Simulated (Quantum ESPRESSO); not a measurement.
# Angle-resolved view of bilayer P, part 3 of 11

Wanted: the bands by layer, the work function or ionisation potential, and valence spectra of bilayer P.

Quantum ESPRESSO 7.5; DFT, PBE, plane waves, ultrasoft GBRV pseudopotentials, scalar-relativistic.

So far, gap on the k-mesh (eV): step 2 (the crystal that the slab is cut from: self-consistent run) 0.164.

## (4) Projected DOS and spectra

projwfc.x splits the states by atom and shell, which the spectra need, since each shell has its own cross section.

The input, projwfc.in:

```
&projwfc
  prefix = 'pes'
  outdir = './tmp'
  filpdos = 'pes'
  ngauss = 0
  degauss = 0.00735
  DeltaE = 0.05
  Emin = -22.29
  Emax = 19.71
/
```

Launch:

```
$ OMP_NUM_THREADS=1 mpirun -n 8 projwfc.x -nk 8 -in projwfc.in > projwfc.out
```

The program printed:

```text
[banner, memory and clock lines left out]
Program PROJWFC v.7.5 starts

          URL

     ./tmp/pes.save/

     IMPORTANT: XC functional enforced from input :
     Exchange-correlation= PBE
                           (   1   4   3   4   0   0   0)
     Any further DFT definition will be discarded
     Please, verify this is what you really want

     G-vector sticks info

     Gaussian broadening (read from input): ngauss,degauss=   0    0.007350

     Calling projwave ....

  Problem Sizes
  natomwfc =           16
  nbnd     =           22
  nkstot   =          215
  npwx     =         2225
  nkb      =           72

     Atomic states used for projection
     (read from pseudopotential files):

     state #   1: atom   1 (P  ), wfc  1 (l=0 m= 1)
     state #   2: atom   1 (P  ), wfc  2 (l=1 m= 1)
     state #   3: atom   1 (P  ), wfc  2 (l=1 m= 2)
     state #   4: atom   1 (P  ), wfc  2 (l=1 m= 3)
     state #   5: atom   2 (P  ), wfc  1 (l=0 m= 1)
     state #   6: atom   2 (P  ), wfc  2 (l=1 m= 1)
     state #   7: atom   2 (P  ), wfc  2 (l=1 m= 2)
     state #   8: atom   2 (P  ), wfc  2 (l=1 m= 3)
     state #   9: atom   3 (P  ), wfc  1 (l=0 m= 1)
     state #  10: atom   3 (P  ), wfc  2 (l=1 m= 1)
     state #  11: atom   3 (P  ), wfc  2 (l=1 m= 2)
     state #  12: atom   3 (P  ), wfc  2 (l=1 m= 3)
     state #  13: atom   4 (P  ), wfc  1 (l=0 m= 1)
     state #  14: atom   4 (P  ), wfc  2 (l=1 m= 1)
     state #  15: atom   4 (P  ), wfc  2 (l=1 m= 2)
     state #  16: atom   4 (P  ), wfc  2 (l=1 m= 3)

 k =   0.0000000000  0.0000000000  0.0000000000
==== e(   1) =    -8.25111 eV ====
     psi = 0.233*[#   1]+0.233*[#   5]+0.233*[#   9]+0.233*[#  13]+0.012*[#   4]
          +0.012*[#   8]+0.012*[#  12]+0.012*[#  16]+0.005*[#   2]+0.005*[#   6]
          +0.005*[#  10]+0.005*[#  14]
    |psi|^2 = 0.998
==== e(   2) =    -5.20980 eV ====
     psi = 0.204*[#   1]+0.204*[#   5]+0.204*[#   9]+0.204*[#  13]+0.037*[#   2]
          +0.037*[#   6]+0.037*[#  10]+0.037*[#  14]+0.008*[#   4]+0.008*[#   8]
          +0.008*[#  12]+0.008*[#  16]
    |psi|^2 = 0.993
==== e(   3) =    -1.96382 eV ====
     psi = 0.173*[#   1]+0.173*[#   5]+0.173*[#   9]+0.173*[#  13]+0.049*[#   2]
          +0.049*[#   6]+0.049*[#  10]+0.049*[#  14]+0.026*[#   4]+0.026*[#   8]
          +0.026*[#  12]+0.026*[#  16]
    |psi|^2 = 0.992
==== e(   4) =     0.63552 eV ====
     psi = 0.221*[#   4]+0.221*[#   8]+0.221*[#  12]+0.221*[#  16]+0.018*[#   2]
          +0.018*[#   6]+0.018*[#  10]+0.018*[#  14]+0.007*[#   1]+0.007*[#   5]
          +0.007*[#   9]+0.007*[#  13]
    |psi|^2 = 0.986
==== e(   5) =     2.67023 eV ====
     psi = 0.186*[#   2]+0.186*[#   6]+0.186*[#  10]+0.186*[#  14]+0.039*[#   4]
          +0.039*[#   8]+0.039*[#  12]+0.039*[#  16]+0.020*[#   1]+0.020*[#   5]
          +0.020*[#   9]+0.020*[#  13]
    |psi|^2 = 0.980
==== e(   6) =     2.94781 eV ====
     psi = 0.186*[#   1]+0.186*[#   5]+0.186*[#   9]+0.186*[#  13]+0.044*[#   2]
          +0.044*[#   6]+0.044*[#  10]+0.044*[#  14]+0.018*[#   4]+0.018*[#   8]
          +0.018*[#  12]+0.018*[#  16]
    |psi|^2 = 0.995
==== e(   7) =     3.55548 eV ====
     psi = 0.245*[#   3]+0.245*[#   7]+0.245*[#  11]+0.245*[#  15]
    |psi|^2 = 0.981
==== e(   8) =     4.76391 eV ====
     psi = 0.219*[#   2]+0.219*[#   6]+0.219*[#  10]+0.219*[#  14]+0.015*[#   4]
          +0.015*[#   8]+0.015*[#  12]+0.015*[#  16]+0.009*[#   1]+0.009*[#   5]
          +0.009*[#   9]+0.009*[#  13]
    |psi|^2 = 0.973
==== e(   9) =     5.03890 eV ====
     psi = 0.242*[#   3]+0.242*[#   7]+0.242*[#  11]+0.242*[#  15]
    |psi|^2 = 0.967
==== e(  10) =     6.24196 eV ====
     psi = 0.207*[#   4]+0.207*[#   8]+0.207*[#  12]+0.207*[#  16]+0.024*[#   2]
          +0.024*[#   6]+0.024*[#  10]+0.024*[#  14]+0.009*[#   1]+0.009*[#   5]
          +0.009*[#   9]+0.009*[#  13]
    |psi|^2 = 0.958
==== e(  11) =     8.35606 eV ====
     psi = 0.169*[#   4]+0.169*[#   8]+0.169*[#  12]+0.169*[#  16]+0.025*[#   2]
          +0.025*[#   6]+0.025*[#  10]+0.025*[#  14]+0.020*[#   1]+0.020*[#   5]
          +0.020*[#   9]+0.020*[#  13]
    |psi|^2 = 0.855
==== e(  12) =     8.71404 eV ====
     psi = 0.101*[#   2]+0.101*[#   6]+0.101*[#  10]+0.101*[#  14]+0.050*[#   1]
          +0.050*[#   5]+0.050*[#   9]+0.050*[#  13]+0.013*[#   4]+0.013*[#   8]
          +0.013*[#  12]+0.013*[#  16]
    |psi|^2 = 0.655
==== e(  13) =     9.48085 eV ====
     psi = 0.156*[#   2]+0.156*[#   6]+0.156*[#  10]+0.156*[#  14]+0.033*[#   1]
          +0.033*[#   5]+0.033*[#   9]+0.033*[#  13]+0.009*[#   4]+0.009*[#   8]
          +0.009*[#  12]+0.009*[#  16]
    |psi|^2 = 0.789
==== e(  14) =    10.60784 eV ====
     psi = 0.240*[#   3]+0.240*[#   7]+0.240*[#  11]+0.240*[#  15]
    |psi|^2 = 0.962
==== e(  15) =    12.91466 eV ====
     psi = 0.242*[#   3]+0.242*[#   7]+0.242*[#  11]+0.242*[#  15]
    |psi|^2 = 0.970
==== e(  16) =    13.83172 eV ====
     psi = 0.128*[#   4]+0.128*[#   8]+0.128*[#  12]+0.128*[#  16]+0.026*[#   1]
          +0.026*[#   5]+0.026*[#   9]+0.026*[#  13]+0.021*[#   2]+0.021*[#   6]
          +0.021*[#  10]+0.021*[#  14]
    |psi|^2 = 0.701
[...]
psi = 0.003*[#   2]+0.003*[#   6]+0.003*[#  10]+0.003*[#  14]+0.002*[#   4]
          +0.002*[#   8]+0.002*[#  12]+0.002*[#  16]
[...]
psi = 0.021*[#   4]+0.021*[#   8]+0.021*[#  12]+0.021*[#  16]
[...]
psi = 0.005*[#   3]+0.005*[#   7]+0.005*[#  11]+0.005*[#  15]
[...]
psi = 0.064*[#   2]+0.064*[#   6]+0.064*[#  10]+0.064*[#  14]+0.014*[#   1]
          +0.014*[#   5]+0.014*[#   9]+0.014*[#  13]
[...]
psi = 0.088*[#   4]+0.088*[#   8]+0.088*[#  12]+0.088*[#  16]+0.018*[#   2]
          +0.018*[#   6]+0.018*[#  10]+0.018*[#  14]+0.003*[#   1]+0.003*[#   5]
          +0.003*[#   9]+0.003*[#  13]
[...]
k =   0.0000000000  0.0000000000  0.1569319591
[...]
psi = 0.226*[#   1]+0.226*[#   5]+0.226*[#   9]+0.226*[#  13]+0.013*[#   2]
          +0.013*[#   6]+0.013*[#  10]+0.013*[#  14]+0.011*[#   4]+0.011*[#   8]
          +0.011*[#  12]+0.011*[#  16]
[...]
+0.041*[#   6]+0.041*[#  10]+0.041*[#  14]+0.007*[#   4]+0.007*[#   8]
          +0.007*[#  12]+0.007*[#  16]
[...]
+0.055*[#   6]+0.055*[#  10]+0.055*[#  14]+0.028*[#   4]+0.028*[#   8]
          +0.028*[#  12]+0.028*[#  16]
[...]
psi = 0.245*[#   3]+0.245*[#   7]+0.245*[#  11]+0.245*[#  15]
[...]
psi = 0.242*[#   3]+0.242*[#   7]+0.242*[#  11]+0.242*[#  15]
[...]
psi = 0.237*[#   3]+0.237*[#   7]+0.237*[#  11]+0.237*[#  15]
[...]
psi = 0.223*[#   3]+0.223*[#   7]+0.223*[#  11]+0.223*[#  15]
[...]
psi = 0.019*[#   3]+0.019*[#   7]+0.019*[#  11]+0.019*[#  15]
[...]
psi = 0.008*[#   3]+0.008*[#   7]+0.008*[#  11]+0.008*[#  15]
[...]
k =   0.0000000000  0.0000000000  0.3138639182
[...]
psi = 0.245*[#   3]+0.245*[#   7]+0.245*[#  11]+0.245*[#  15]
[...]
psi = 0.242*[#   3]+0.242*[#   7]+0.242*[#  11]+0.242*[#  15]
[...]
+0.048*[#   5]+0.048*[#   9]+0.048*[#  13]
[...]
psi = 0.232*[#   3]+0.232*[#   7]+0.232*[#  11]+0.232*[#  15]
[...]
psi = 0.218*[#   3]+0.218*[#   7]+0.218*[#  11]+0.218*[#  15]
[...]
+0.012*[#   5]+0.012*[#   9]+0.012*[#  13]
[...]
k =   0.0000000000  0.0000000000  0.4707958773
[...]
psi = 0.222*[#   3]+0.222*[#   7]+0.222*[#  11]+0.222*[#  15]
[...]
psi = 0.018*[#   3]+0.018*[#   7]+0.018*[#  11]+0.018*[#  15]
[...]
+0.002*[#   6]+0.002*[#  10]+0.002*[#  14]
[...]
k =   0.0000000000  0.0000000000 -0.6277278364
[...]
psi = 0.243*[#   3]+0.243*[#   7]+0.243*[#  11]+0.243*[#  15]
[...]
psi = 0.243*[#   3]+0.243*[#   7]+0.243*[#  11]+0.243*[#  15]
[...]
psi = 0.227*[#   3]+0.227*[#   7]+0.227*[#  11]+0.227*[#  15]
[...]
psi = 0.227*[#   3]+0.227*[#   7]+0.227*[#  11]+0.227*[#  15]
[...]
psi = 0.003*[#   2]+0.003*[#   6]+0.003*[#  10]+0.003*[#  14]
[...]
psi = 0.003*[#   2]+0.003*[#   6]+0.003*[#  10]+0.003*[#  14]
[...]
k =   0.1381522391  0.0437016488  0.0000000000
[...]
+0.004*[#  14]
[...]
+0.004*[#  15]
[...]
+0.002*[#  15]
[...]
+0.018*[#  16]
[...]
+0.001*[#  16]
[...]
+0.002*[#  15]
[...]
+0.007*[#  16]
[...]
+0.008*[#  16]
[...]
+0.005*[#   5]+0.005*[#   9]+0.005*[#  13]
[...]
+0.003*[#  15]
[...]
+0.005*[#   5]+0.005*[#   9]+0.005*[#  13]
[...]
+0.008*[#   7]+0.008*[#  11]+0.008*[#  15]
[...]
+0.001*[#  15]
[...]
+0.001*[#  16]
[...]
k =   0.1381522391  0.0437016488  0.1569319591
[...]
+0.007*[#  15]
[...]
+0.004*[#  15]
[...]
+0.001*[#  15]
[...]
+0.001*[#  15]
[...]
+0.009*[#  15]
[...]
k =   0.1381522391  0.0437016488  0.3138639182
[...]
k =   0.1381522391  0.0437016488  0.4707958773
[...]
+0.002*[#   8]+0.002*[#  12]+0.002*[#  16]
[...]
k =   0.1381522391  0.0437016488 -0.6277278364
[...]
k =   0.2763044781  0.0874032975  0.0000000000
[...]
+0.016*[#   5]+0.016*[#   9]+0.016*[#  13]
[...]
+0.008*[#   8]+0.008*[#  12]+0.008*[#  16]
[...]
k =   0.2763044781  0.0874032975  0.1569319591
[...]
k =   0.2763044781  0.0874032975  0.3138639182
[...]
k =   0.2763044781  0.0874032975  0.4707958773
[...]
k =   0.2763044781  0.0874032975 -0.6277278364
[...]
+0.004*[#   9]+0.004*[#  13]
[...]
k =   0.4144567172  0.1311049463  0.0000000000
[...]
+0.029*[#   5]+0.029*[#   9]+0.029*[#  13]
[...]
[... cut ...]
3*[#  14]+0.046*[#   3]+0.046*[#   7]
[...]
+0.013*[#   9]+0.013*[#  13]
[...]
+0.001*[#   7]+0.001*[#  11]+0.001*[#  15]
[...]
+0.001*[#  10]+0.001*[#  14]
[...]
k =   1.3815223907 -0.0000000000  0.4707958773
[...]
+0.002*[#   5]+0.002*[#   9]+0.002*[#  13]
[...]
+0.004*[#   6]+0.004*[#  10]+0.004*[#  14]
[...]
+0.008*[#   9]+0.008*[#  13]
[...]
k =   1.3815223907 -0.0000000000 -0.6277278364
[...]
+0.004*[#  16]
[...]
+0.004*[#  16]
[...]
+0.001*[#   9]+0.001*[#  13]
[...]
+0.001*[#   9]+0.001*[#  13]
[...]
+0.003*[#   9]+0.003*[#  13]
    |psi|^2 = 0.095
==== e(  20) =    14.64389 eV ====
     psi = 0.014*[#   2]+0.014*[#   6]+0.014*[#  10]+0.014*[#  14]+0.007*[#   3]
[...]
+0.003*[#   9]+0.003*[#  13]
    |psi|^2 = 0.095
==== e(  21) =    17.97167 eV ====
     psi = 0.011*[#   3]+0.011*[#   7]+0.011*[#  11]+0.011*[#  15]+0.004*[#   4]
[...]
+0.002*[#  13]
    |psi|^2 = 0.085
==== e(  22) =    17.97167 eV ====
     psi = 0.011*[#   3]+0.011*[#   7]+0.011*[#  11]+0.011*[#  15]+0.004*[#   4]
[...]
+0.002*[#  13]
    |psi|^2 = 0.085

 k =  -0.1381522391 -0.4807181364  0.0000000000
==== e(   1) =    -7.94271 eV ====
     psi = 0.201*[#   1]+0.201*[#   5]+0.201*[#   9]+0.201*[#  13]+0.038*[#   4]
[...]
+0.006*[#  10]+0.006*[#  14]+0.005*[#   3]+0.005*[#   7]+0.005*[#  11]
          +0.005*[#  15]
    |psi|^2 = 0.997
==== e(   2) =    -5.67925 eV ====
     psi = 0.186*[#   1]+0.186*[#   5]+0.186*[#   9]+0.186*[#  13]+0.031*[#   4]
          +0.031*[#   8]+0.031*[#  12]+0.031*[#  16]+0.027*[#   2]+0.027*[#   6]
          +0.027*[#  10]+0.027*[#  14]+0.005*[#   3]+0.005*[#   7]+0.005*[#  11]
          +0.005*[#  15]
    |psi|^2 = 0.995
==== e(   3) =    -1.90276 eV ====
     psi = 0.172*[#   1]+0.172*[#   5]+0.172*[#   9]+0.172*[#  13]+0.038*[#   2]
          +0.038*[#   6]+0.038*[#  10]+0.038*[#  14]+0.036*[#   4]+0.036*[#   8]
          +0.036*[#  12]+0.036*[#  16]+0.003*[#   3]+0.003*[#   7]+0.003*[#  11]
          +0.003*[#  15]
    |psi|^2 = 0.993
==== e(   4) =     1.70196 eV ====
     psi = 0.139*[#   4]+0.139*[#   8]+0.139*[#  12]+0.139*[#  16]+0.095*[#   2]
          +0.095*[#   6]+0.095*[#  10]+0.095*[#  14]+0.010*[#   1]+0.010*[#   5]
          +0.010*[#   9]+0.010*[#  13]+0.001*[#   3]+0.001*[#   7]+0.001*[#  11]
          +0.001*[#  15]
    |psi|^2 = 0.982
==== e(   5) =     2.07295 eV ====
     psi = 0.151*[#   2]+0.151*[#   6]+0.151*[#  10]+0.151*[#  14]+0.093*[#   4]
          +0.093*[#   8]+0.093*[#  12]+0.093*[#  16]+0.003*[#   1]+0.003*[#   5]
```

It took 2.4 s on 8 MPI ranks of Arm Neoverse N1, shared host.

This step gave:

```
zero of energy                                 : Fermi level
share of occupied states in no projected shell : 0.0151 of the occupied states in the window
DOS at the Fermi level                         : 0.1711 states/eV/cell
```

Maxima picked by a test of local sharpness, so broad peaks and shoulders can be missing; peaks within 0.45 eV of a curve's cut are left out. Valence peaks, by row:

| photon energy (eV) | binding energy (eV) | height (% of the maximum within 13 eV) | main shell | its share (%) |
| --- | --- | --- | --- | --- |
| 21.2 | 9.859 | 30.54 | P 3p | 78.02 |
| 21.2 | 5.709 | 91.44 | P 3p | 97.55 |
| 21.2 | 3.759 | 100 | P 3p | 97.72 |
| 21.2 | 3.309 | 83.64 | P 3p | 98.01 |
| 21.2 | 2.559 | 78.84 | P 3p | 97.23 |
| 21.2 | 1.859 | 96.89 | P 3p | 96.88 |
| 60 | 12.96 | 46.84 | P 3s | 73.67 |
| 60 | 9.909 | 56.86 | P 3s | 61.47 |
| 60 | 5.659 | 92.14 | P 3p | 87.27 |
| 60 | 3.759 | 99.81 | P 3p | 88.41 |
| 60 | 3.309 | 82.52 | P 3p | 89.7 |
| 60 | 2.559 | 80.29 | P 3p | 86.21 |
| 60 | 1.859 | 100 | P 3p | 84.75 |
| 60 | 0.05924 | 5.232 | P 3p | 84.06 |
| 600 | 12.96 | 72.76 | P 3s | 85.5 |
| 600 | 9.909 | 81.76 | P 3s | 77.07 |
| 600 | 5.659 | 89.95 | P 3p | 76.48 |
| 600 | 3.759 | 96.36 | P 3p | 78.35 |
| 600 | 3.359 | 78.66 | P 3p | 80.27 |
| 600 | 2.559 | 79.18 | P 3p | 74.79 |
| 600 | 1.859 | 100 | P 3p | 72.51 |
| 600 | 0.05924 | 5.266 | P 3p | 71.44 |
| 1487 | 12.96 | 93.53 | P 3s | 92.63 |
| 1487 | 9.909 | 100 | P 3s | 87.75 |
| 1487 | 6.809 | 43.1 | P 3p | 50.17 |
| 1487 | 5.609 | 74.57 | P 3p | 59.61 |
| 1487 | 4.609 | 63.67 | P 3p | 57.15 |
| 1487 | 3.759 | 78.39 | P 3p | 62.94 |
| 1487 | 2.559 | 66.5 | P 3p | 58.2 |
| 1487 | 1.859 | 85.67 | P 3p | 55.32 |
| 1487 | 0.05924 | 4.553 | P 3p | 54.01 |
| 5415 | 12.96 | 96.98 | P 3s | 97.61 |
| 5415 | 9.909 | 100 | P 3s | 95.88 |
| 5415 | 6.859 | 31.05 | P 3s | 77.75 |
| 5415 | 5.509 | 48.44 | P 3s | 70.62 |
| 5415 | 4.709 | 42.62 | P 3s | 72.35 |
| 5415 | 3.809 | 48.39 | P 3s | 65.99 |
| 5415 | 1.859 | 57.78 | P 3s | 72.39 |

The spectra weight each projected shell by its atomic cross section (Dirac–Hartree–Slater) and angular factor, for unpolarised light with the analyser at 54.7° from the beam. Broadening, on top of any smearing of the DOS itself: a Gaussian of 0.1 eV and a Lorentzian of 0.05 eV plus 0.05 times the binding energy (full widths), Fermi edge at 300 K. Curves are cut 10 eV under the photon energy, above any shell that the free atom's threshold puts out of reach, or at the lower edge of the window: 11.2 eV at 21.2 eV, 16.3 eV at 60 eV, 16.3 eV at 600 eV, 16.3 eV at 1486.7 eV and 16.3 eV at 5414.7 eV. Dipole terms alone, which is rough above 3 keV; no background, satellites or final-state effects.

Share of each shell in the spectrum's area (%), by photon energy:

| shell | 21.2 eV | 60 eV | 600 eV | 1486.7 eV | 5414.7 eV |
| --- | --- | --- | --- | --- | --- |
| P 3s | 5.2 | 33.6 | 51.6 | 69.4 | 88.1 |
| P 3p | 94.8 | 66.4 | 48.4 | 30.6 | 11.9 |

The DOS rests on a finite mesh, so a small value at the Fermi level is uncertain. At the Fermi level the DOS is 0.17 states/eV a cell, a small value.

(Continued in part 4 of 11.)

[Logs are printed without paths, hosts, clocks, repeated set-up lines and the standing remarks that a program may print on its own settings, such as how far it seeks lower states.]

[Hosts, paths, dates, database ids (printed as entryN), source tags and the programs' standing remarks are cut or masked in the printed files.]

[Maps of the electrostatic potential energy from the unnamed code leave out the sawtooth potential of an applied field or a dipole correction, so their vacuum need not be flat; work functions include it.]
